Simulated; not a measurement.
# Charge state −1 of In_Sr in SrO (Fm-3m), part 2 of 2

One charge state (−1) of a substitutional impurity in SrO (Fm-3m), run in a cell of 54 host atoms with 1 Sr taken out and 1 In put in.

Plane-wave PAW DFT, r2SCAN; relaxation and single points of a defect supercell at fixed charge in a uniform background.

So far: The starting structure; Relaxing the atoms, r2SCAN.

**3. Single point**

Level of this step: plane-wave PAW DFT, r2SCAN; single point of a charged defect supercell on the structure relaxed with r2SCAN; PAW set soft_1.

Defect states can disperse in a cell of this size, so the energy is taken again at a 2×2×2 shifted mesh, on the relaxed structure. This run also reports how far each state near the gap is spread.

The sampling is now a 2×2×2 shifted mesh.

The input, qm1.point/input.yaml:

```yaml
crystal:
  checkpoint: "../qm1.relax.run"
  host: checkpoint
total_charge: -1
basis:
  ecutwfc: 500
  xc_grid: 2
hamiltonian:
  xc: r2scan
  pseudopotentials: { kind: paw, paw: { folder: soft_1 } }
kpoints:
  mp_grid: { grid: [2, 2, 2], shift: [0.5, 0.5, 0.5] }
scf:
  occupations: { method: fermi_dirac, width: 0.01 }
  max_iter: 60
output:
  forces: true
  eigenvalues: true
  charged_corrections:
    epsilon: 3.86
    static_epsilon: 21.43
    defect_position: [0.5, 0.5, 0.5]
  eigenstates: { localisation: true }
  populations: true
  band_densities: [{ bands: [v1, v1] }, { bands: [c1, c1] }]
  write_density: true
  write_potential: true
  volumetric_format: npy
checkpoint:
  read: "../qm1.relax.run"
  write: "../qm1.point.run"
  compress: false
  write_wavefunctions: false
  write_every: 100000
```

Run with:

```sh
$ dft run input.yaml --threads 4 --pin off --max-ram 15073MiB --backend cpu --events-out ev --progress --plain --runs-dir out
```

Numbers of over 12 decimals in the logs are rounded to 6 here.

The program printed:

```text
[...]
crystal.checkpoint: the structure is that of <dir>, a `relax` run, at its step 5: its result, under r2scan at a charge of -1 e; 54 atoms read, 0 with a starting moment; crystal.structure_sha256 for this input is
[...]
Crystal: 54 atoms, lattice volume = 927.516 Å³
Basis set: ecut = 500 eV, 23505 PW (Γ), exchange–correlation on 160×160×160 points (8 copies of the dense FFT grid, shifted against one another)
Bands: 272, of which v1, the nominal top of the filled ones, is band 218 counted from 1 (217 counted from 0)
Symmetry: 1 space group operations
[...]
k-points: 4 of 8 (time reversal used)
[...]
SCF iter   1: F=—  HF=-113473.635739 eV  |F-HF|=—  |Δ(HF+E_count)|=         —  Δρ=5.25e-4  dr2=3.07e-3  dr2_τ=1.43e-4  ethr=3.85e-7  ⟨swp⟩=10.5  Hψ=10976  notcnv=0  defer=13
eigensolver tolerance schedule calibrated: the retry pair's looser diagonalisation under-reported the residual by θ = 0.45 (0.12/decade); [...]
[...]
SCF iter   2: F=—  HF=-113473.635064 eV  |F-HF|=—  |Δ(HF+E_count)|=   6.75e-4  Δρ=2.62e-4  dr2=3.53e-4  dr2_τ=1.08e-4  ethr=3.85e-7  ⟨swp⟩=2.8  Hψ=2036  notcnv=0  defer=26
[...]
SCF iter   7: F=-113473.636713 eV  HF=-113473.636713 eV  |F-HF|=5.82e-11  |Δ(HF+E_count)|=   2.00e-8  Δρ=6.92e-7  dr2=3.53e-9  dr2_τ=3.16e-10  ethr=1.70e-11  ⟨swp⟩=9.8  Hψ=6864  notcnv=0
SCF 1 converged in 7 iterations: F = -113473.636713 eV  dr2 = 3.53e-9
[...]
SCF converged after 7 iterations
Free energy (F): -113473.636713 eV
[...]
Internal energy: -113473.636713 eV  (E = F + TS)
E sigma→0 (E₀):  -113473.636713 eV
Fermi energy:    10.490268 eV
[...]
--- Forces (eV/Å), atoms counted from 1 ---
  atom   1  Sr     0.00147254     0.00027538     0.00000683
  atom   2  O     -0.00137222    -0.00297114     0.00145646
  [... 12 atoms left out ...]
  atom  15  Sr    -0.00582921     0.00330568    -0.00016526
  [... 11 atoms left out ...]
  atom  27  In     0.00336504     0.00361045     0.00167503
  [... 2 atoms left out ...]
  atom  30  O     -0.00351758    -0.00554182    -0.03625927
  atom  31  Sr    -0.00120738     0.00230584    -0.00607076
  [... 1 atom left out ...]
  atom  33  Sr    -0.00844500    -0.00361190    -0.00632750
  atom  34  O     -0.00461316    -0.03482977    -0.00572523
  [... 1 atom left out ...]
  atom  36  O      0.03132604     0.00995534     0.00676750
  [... 9 atoms left out ...]
  atom  46  O     -0.03651458    -0.00760600    -0.00704569
  [... 1 atom left out ...]
  atom  48  O      0.01017689     0.03616917     0.00641957
  [... 3 atoms left out ...]
  atom  52  O      0.00932180     0.00918587     0.03466416
  [... 2 atoms left out ...]
  max |Σ_I F_I| component: 1.16e-2 eV/Å
--- Charged-cell corrections in eV (Makov–Payne, q = -1.000 e, ε = 3.860 of the electrons, 21.430 with the ions) ---
[...]
E_corr1          = +0.552417  (monopole, q²α_M/2εL)
  F Makov-Payne    = n/a  (the rows are of the electrons' constant alone; dft place-levels tells what screens the charge)
[...]
--- Band table (eV) ---
[...]
[... further k-points left out ...]
--- Löwdin populations: 54 sites ---
  site symbol       q [e]
     0     Sr      8.3336
     1      O      7.3892
  [... 12 atoms left out ...]
    14     Sr      8.3287
  [... 11 atoms left out ...]
    26     In     13.0288
  [... 2 atoms left out ...]
    29      O      7.2930
    30     Sr      8.3286
  [... 1 atom left out ...]
    32     Sr      8.3289
    33      O      7.2922
  [... 1 atom left out ...]
    35      O      7.2968
  [... 9 atoms left out ...]
    45      O      7.2905
  [... 1 atom left out ...]
    47      O      7.2952
  [... 3 atoms left out ...]
    51      O      7.2944
  [... 2 atoms left out ...]
  spilling = 0.017543 (of n_electrons = 436.000000)
--- Band densities, each state counted as filled ---
  window                                       electrons  max residual (eV)  cut levels
  bands: [v1, v1]                               2.000000             2.7e-9           0
  bands: [c1, c1]                               2.000000             4.0e-4           0
```

Run time: 2.2 min. Hardware: 4 threads of Intel Xeon Platinum 8259CL at 2.50GHz (Skylake/Cascade Lake), shared host; peak memory 5.8 GiB.

Under r2SCAN at a 2×2×2 shifted mesh the largest force component on this structure is 0.04 eV/Å.

From eigenstates.tsv, first k-point; energies on the run's zero. The participation number counts the atoms that a state is spread over, of 54; bands count from 0.

```
spin  band  energy (eV)  occupation  participation  largest share on  share
both   212        7.314        2.00           25.8               O44   0.07
both   213        7.314        2.00           25.8               O12   0.07
both   214        7.334        2.00           20.9                O4   0.06
both   215        7.422        2.00           19.6                O2   0.11
both   216        7.423        2.00           19.5                O2   0.11
both   217        9.342        2.00            6.4              In27   0.31
both   218       11.786        0.00           48.1               Sr1   0.03
both   219       11.855        0.00           47.5               Sr7   0.03
both   220       11.856        0.00           47.5              Sr19   0.03
both   221       12.240        0.00           35.3              In27   0.09
both   222       12.344        0.00           47.3              In27   0.03
```

Under r2SCAN at the first k-point of a 2×2×2 shifted mesh, the highest filled state is spread over 6 of 54 atoms, and the lowest empty one, 2.44 eV above it, is spread over 48 of 54 atoms.

Valence electrons by atom (Löwdin), nearest atoms first, with the excess over far atoms of the same element, which can also hold differences between inequivalent host sites (the log counts sites from 0):

```
atom  distance from the centre (Å)  electrons  excess
In27                          0.01     13.029       -
 O34                          2.74      7.292  -0.086
 O46                          2.74      7.291  -0.088
 O30                          2.75      7.293  -0.086
 O52                          2.75      7.294  -0.084
 O36                          2.75      7.297  -0.082
 O48                          2.76      7.295  -0.083
Sr15                          3.61      8.329  -0.004
```

Smooth density of the highest filled band in the ac plane at fractional y = 0.500, through the centre, with atoms of Sr and In within 0.45 Å of it.

Ten even steps from '_' (-0.067 Å⁻³) to '@' (0.074 Å⁻³), each cell a mean:
```
==============================================================
==============================================================
==============================================================
==============================================================
==============================================================
==============================================================
==============================================================
====================++++++++++++==============================
====================++****####**++++==========================
====================++**%%@@@@@@%%**++========================
====================++##@@@@****@@@@**++======================
====================++**%%@@==__::%%@@**++====================
======================++**@@%%--::**@@%%**++==================
========================++**%%@@%%@@@@%%**++==================
==========================++**##%%%%%%##**++==================
============================++++++****++++++==================
==================================++++++======================
==============================================================
==============================================================
==============================================================
==============================================================
==============================================================
==============================================================
==============================================================
```
Columns run along a (10.9 Å), rows up along c (10.9 Å). Atoms in or near the plane, at fractional coordinates: Sr at (0.17, 0.17), Sr at (0.17, 0.50), Sr at (0.17, 0.83), Sr at (0.50, 0.17), In at (0.50, 0.50), Sr at (0.50, 0.83), Sr at (0.83, 0.17), Sr at (0.83, 0.50), Sr at (0.83, 0.83).

Smooth density of the lowest empty band in the ac plane at fractional y = 0.500, through the centre, with atoms of Sr and In within 0.45 Å of it.

Ten steps, logarithmic in the rise over the least value, from '0' (0.07 × 1e-3 Å⁻³) to '9' (5.35 × 1e-3 Å⁻³), each cell a mean:
```
7788988777788988888888888888888
8889998777788999888888999999888
8999998877788999998888999999988
8899737988888973799888999459998
8888865899888996589888899868998
8777899888888888899877889999998
8777889877788888899877788899988
8777888887667777889887778888888
8888888887655667788888888888888
8998899887754356778889998998888
8999899987765467667888998899888
8899727888776589866778887169988
8889976998877678865677888868998
8888999999888776643567889999999
8888888888988877654567888888888
8888888778889887776666788887778
8889888877789988777777789887777
8899998887788998888888889988777
8899899988888987899888997888877
8899638998889980699888998249988
8899977998888998789888888878998
8889999999888899999877778999888
8888899988888888999877777899887
7888888888888888888888788888887
```
Columns run along a (10.9 Å), rows up along c (10.9 Å). Atoms in or near the plane, at fractional coordinates: Sr at (0.17, 0.17), Sr at (0.17, 0.50), Sr at (0.17, 0.83), Sr at (0.50, 0.17), In at (0.50, 0.50), Sr at (0.50, 0.83), Sr at (0.83, 0.17), Sr at (0.83, 0.50), Sr at (0.83, 0.83).

Valence density in the ac plane at fractional y = 0.500, through the centre, with atoms of Sr and In within 0.45 Å of it. It is the smooth field of the valence electrons, not physical close to the nuclei.

Ten steps, logarithmic in the rise over the least value, from '_' (0.05 × 1e0 e/Å³) to '@' (8.79 × 1e0 e/Å³), each cell a mean:
```
____......______________......________________......__________
__..--======::________..--======::__________::==++==--..______
__::==**##**++--______..==**##****==..______--++####**++::____
__..==**##**##**--______--**##**##**--..____::++##****##++::__
____::++**####**==..____..==**######++::______--**######**--__
______::==******==::______..==++****++::________--++****++--..
________..::----::..__________::------..__________..::----::__
______________________________________________________________
____......______________........____________........__________
__..--==++==::________..::======::..________::==++==--..______
__::==**##**++--..____..--**%%%%**==..______--**####**==::____
__..==**##**##**--____..--**@@@@@@##--..____::++##******==..__
____::++**####**==..____..==##@@@@%%++::______--**######**--__
______..==******==::______..--**####++::..____..--++****++--..
__________::----::..________..::----::....________..::----::__
__________________________________....________________________
____......______________......______________........__________
__..--++++==::________..--==++==--..________::==++++--..______
__::++**##**++--______..==**####**==..______--**####**++::____
__..==**##**##**--______--**##**##**==..____::++##******++::__
____::++**####**==..____..==**######++::______--**######**--__
______::==******==..______..--++****++::________--++****++--..
________..::----::..__________..----::..__________..::----..__
______________________________________________________________
```
Columns run along a (10.9 Å), rows up along c (10.9 Å). Atoms in or near the plane, at fractional coordinates: Sr at (0.17, 0.17), Sr at (0.17, 0.50), Sr at (0.17, 0.83), Sr at (0.50, 0.17), In at (0.50, 0.50), Sr at (0.50, 0.83), Sr at (0.83, 0.17), Sr at (0.83, 0.50), Sr at (0.83, 0.83).

From the caveats of place-levels on the r2SCAN run of this state at a 2×2×2 shifted mesh, each cut to its opening words:

- charge −1: its alignment with the host at atomic sites is doubtful: the cell is too small to show whether the defect's potential has decayed: take a larger one

**4. What came out**

```
charge                                                                 : −1
total moment                                                           : none, the run has no spin polarisation
energy gained in the first finished relaxation of this state as set up : 1.14 eV, from the randomly displaced start
largest displacement from the ideal sites                              : 0.18 Å
neighbours of In27                                                     : O 2.73, O 2.74, O 2.74, O 2.75, O 2.76, O 2.77 Å
correction by place-levels, image charge and alignment (r2SCAN)        : 0.13 eV
move of In27 off its site                                              : 0.01 Å
highest filled state at the first k-point                              : spread over 6 of 54 atoms
lowest empty state at the first k-point                                : 2.44 eV above it, spread over 48 of 54 atoms
```

What this shows: At charge −1 the cell relaxes by 1.14 eV from its start (a figure that depends in part on that start) in its first finished relaxation; after the last one (r2SCAN) atoms stand up to 0.18 Å from the ideal sites; at the first k-point the highest filled state is spread over 6 of 54 atoms and the lowest empty one lies 2.44 eV above it. place-levels (r2SCAN) holds charge −1 at 0 μB, and puts (0/−1) at 2.39 eV (no change of the lowest state) above the valence top, with a gap of 3.80 eV. The energy fell by 1.139 eV from the randomly displaced start; against the sites as typed, O36 ends farthest off, by 0.18 Å, once the mean shift is taken out. Against a neutral run at the same places, place-levels reads the difference in charge as narrow (1.54 Å where it is widest against the cell, wide from 1.55 Å); the carrier so read can be that of either run. What this leaves open: r2SCAN makes the gap too small and tends to spread out bound carriers; spin–orbit coupling, which can matter with heavy atoms, is left out.

[Logs are printed without paths, hosts, clocks, repeated set-up lines and the standing remarks that a program may print on its own settings, such as how far it seeks lower states.]

[Hosts, paths, dates, database ids (printed as entryN), source tags and the programs' standing remarks are cut or masked in the printed files.]

[A defect's name tells the site on which it was built; relaxed atoms can leave that site.]

[For some hosts the program warned that the k-mesh of the response run may be too coarse for force constants and the static dielectric constant; such warnings are not shown here.]
